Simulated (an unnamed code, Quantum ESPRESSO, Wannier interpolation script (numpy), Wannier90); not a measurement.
# Spin Hall response of AgPt, part 3 of 3

How well does AgPt turn a charge current into a spin current?

Quantum ESPRESSO and Wannier90; PBE, plane waves, spinors with spin–orbit coupling; Wannier interpolation.

So far. Step 8 (Sums over the zone): The model follows the run's bands within 1.5 eV of the Fermi energy to 16 meV r.m.s. and 68 meV at worst, inside the 50 and 400 meV that were set as limits. Step 8 (Sums over the zone): On the meshes from coarse to fine the spin Hall component z:xy at 300 K reads 1000, 1209 and 1103 (hbar/e) S/cm. The last step changes it by about 10 %.

## Step 9: Spin Hall conductivity by postw90

Level of this step: PBE plane-wave DFT on spinors with spin-orbit coupling, PseudoDojo norm-conserving fully relativistic potentials; Wannier interpolation, rigid bands, intrinsic parts (Wannier90).

postw90 gives one component by its own formula, as a check of size and sign.

The input, w.win:

```
(the same file with)
berry = true
berry_task = shc
shc_method = qiao
berry_kmesh = 18 18 9
shc_alpha = 1
shc_beta = 2
shc_gamma = 3
kubo_adpt_smr = false
kubo_smr_fixed_en_width = 0.02
fermi_energy_min = 19.0128
fermi_energy_max = 21.0128
fermi_energy_step = 0.1
```

Launch:

```sh
$ OMP_NUM_THREADS=1 mpirun -n 2 postw90.x w > shc.out
```

Output:

```text
[excerpt: banners, tables of k-points and intermediate centres left out]
                                    SYSTEM
                                    ------
                              Lattice Vectors (Ang)
                    a_1     2.783047   0.000000   0.000000
                    a_2    -1.391523   2.410189   0.000000
                    a_3     0.000000   0.000000   4.795107
                   Unit Cell Volume:      32.16399  (Ang^3)
                        Reciprocal-Space Vectors (Ang^-1)
                    b_1     2.257664   1.303463  -0.000000
                    b_2     0.000000   2.606926   0.000000
                    b_3     0.000000  -0.000000   1.310333
 *----------------------------------------------------------------------------*
 |   Site       Fractional Coordinate          Cartesian Coordinate (Ang)     |
 +----------------------------------------------------------------------------+
 | ag   1   0.00000   0.00000   0.50000   |    0.00000   0.00000   2.39755    |
 | pt   1   0.66667   0.33333   0.00000   |    1.39152   0.80340   0.00000    |
 *----------------------------------------------------------------------------*
 *-------------------------------- POSTW90 -----------------------------------*
 |  Number of Wannier Functions               :                36             |
 |  Number of electrons per state             :                 1             |
 |  Scissor shift applied to conduction bands :             0.000             |
 |  Number of valence bands                   :       not defined             |
 |  Fermi energy     :      21 steps from   19.013 to   21.013 eV             |
 |  Output verbosity (1=low, 5=high)          :                 1             |
 |  Timing Level (1=low, 5=high)              :                 1             |
[... cut ...]
 +----------------------------------------------------------------------------+
 | Completeness relation is fully satisfied [Eq. (B1), PRB 56, 12847 (1997)]  |
 +----------------------------------------------------------------------------+
 |                  b_k Vectors (Ang^-1) and Weights (Ang^2)                  |
 |                  ----------------------------------------                  |
 |            No.         b_k(x)      b_k(y)      b_k(z)        w_b           |
 |            ---        --------------------------------     --------        |
 +----------------------------------------------------------------------------+
 |                           b_k Directions (Ang^-1)                          |
 |                           -----------------------                          |
 |            No.           x           y           z                         |
 |            ---        --------------------------------                     |
 +----------------------------------------------------------------------------+
 Reading restart information from file w.chk :
 written on   at 22:14:34 ... done
 Reading overlaps from w.mmn in get_AA_R
 Reading spin matrices from w.spn in get_SS_R : Created
 Reading spin matrices from w.spn in get_SHC_R : Created
 Reading overlaps from w.mmn in get_SHC_R
 Properties calculated in module  b e r r y
   * Spin Hall Conductivity
     Qiao's SHC (Phys.Rev.B 98.214402)
     Fermi energy scan
 Calculation started
   k-points       wall      diff
 Interpolation grid: 18 18 9
 Using fixed smearing
       fixed smearing width    0.020 eV
 Output data files related to Spin Hall conductivity:
   * w-shc-fermiscan.dat
 All done: postw90 exiting
```

T = 0 K, mesh [18, 18, 9]. The spin Hall conductivity, z:xy by shift of the Fermi energy, zero at the Fermi energy typed for the model:

```csv
shift of the Fermi energy (eV),"spin Hall conductivity, z:xy ((hbar/e) S/cm)"
-1.000,908
-0.900,-864
-0.800,-893
-0.700,-361
-0.600,1170
-0.500,2517
-0.400,1251
-0.300,1272
-0.200,851
-0.100,691
0.000,369
0.100,1200
0.200,2686
0.300,1012
0.400,1402
0.500,-355
0.600,-557
0.700,147
0.800,402
0.900,497
1.000,-67.6
```

The scan is centred on the Fermi energy typed for the model. At zero temperature and on this coarse mesh it is a rough check: at zero shift it gives 369, and the dense sum at 300 K gave 1103 for this component.

## Step 10: A check by hand

The volume an atom is 16.08 Å³, and its cube root, d = 2.52 Å, serves as a length scale. One conductance quantum over that length gives (e²/h)/d = 3.874×10⁻⁵ S / 2.52×10⁻⁸ cm = 1537 S/cm. The computed 1103 (ħ/e) × S/cm is 0.72 of that. For a sample with a resistivity of 50 μΩ cm (σ = 2×10⁴ S/cm, a value assumed for the example) the spin Hall angle, θ = (2e/ħ) σ_s/σ, would be 2 × 1103/20000 = 11 %; authors who leave out the factor 2 quote half of that.

## Step 11: Results

| Quantity | Value |
| --- | --- |
| spin Hall conductivity z:xy (spin:current,field) at 300 K | 1103 (hbar/e) S/cm |
| Wannier functions | 36, miss along the path 16 meV r.m.s. near the Fermi energy |

What this shows: The spin Hall conductivity z:xy is 1103 (hbar/e) S/cm, a sizeable value. Within ±1.0 eV this spin Hall component is largest in size, about 1315, with the Fermi energy shifted by -0.35 eV, and it changes sign in that range; away from zero shift the mesh wasn't checked. Along the transition series the intrinsic spin Hall conductivity tends to be negative up to about seven s and d electrons an atom and positive beyond, following the sign of L·S. This crystal has 10, and its sign follows the trend. The curvature on the map reaches about 15 Å². Only the intrinsic part is computed; wherever there are carriers, scattering adds side-jump and skew parts of either sign. The cell comes from a database of computed structures and need not be a phase that has been made.

[Logs and program files are shortened in this print: banners, set-up blocks, solver, clock and traceback lines can be left out without a mark of their own.]

[Logs are printed without paths, hosts, clocks, repeated set-up lines and the standing remarks that a program may print on its own settings, such as how far it seeks lower states.]

[Hosts, paths, dates, database ids (printed as entryN), source tags and the programs' standing remarks are cut or masked in the printed files.]

[Where a cell is said to come from a database of computed structures, the database is the Materials Project.]

[Lattice constants of own cells that a recipe calls measured were typed without a cited source.]

[This study's Quantum ESPRESSO runs used version 7.5.]
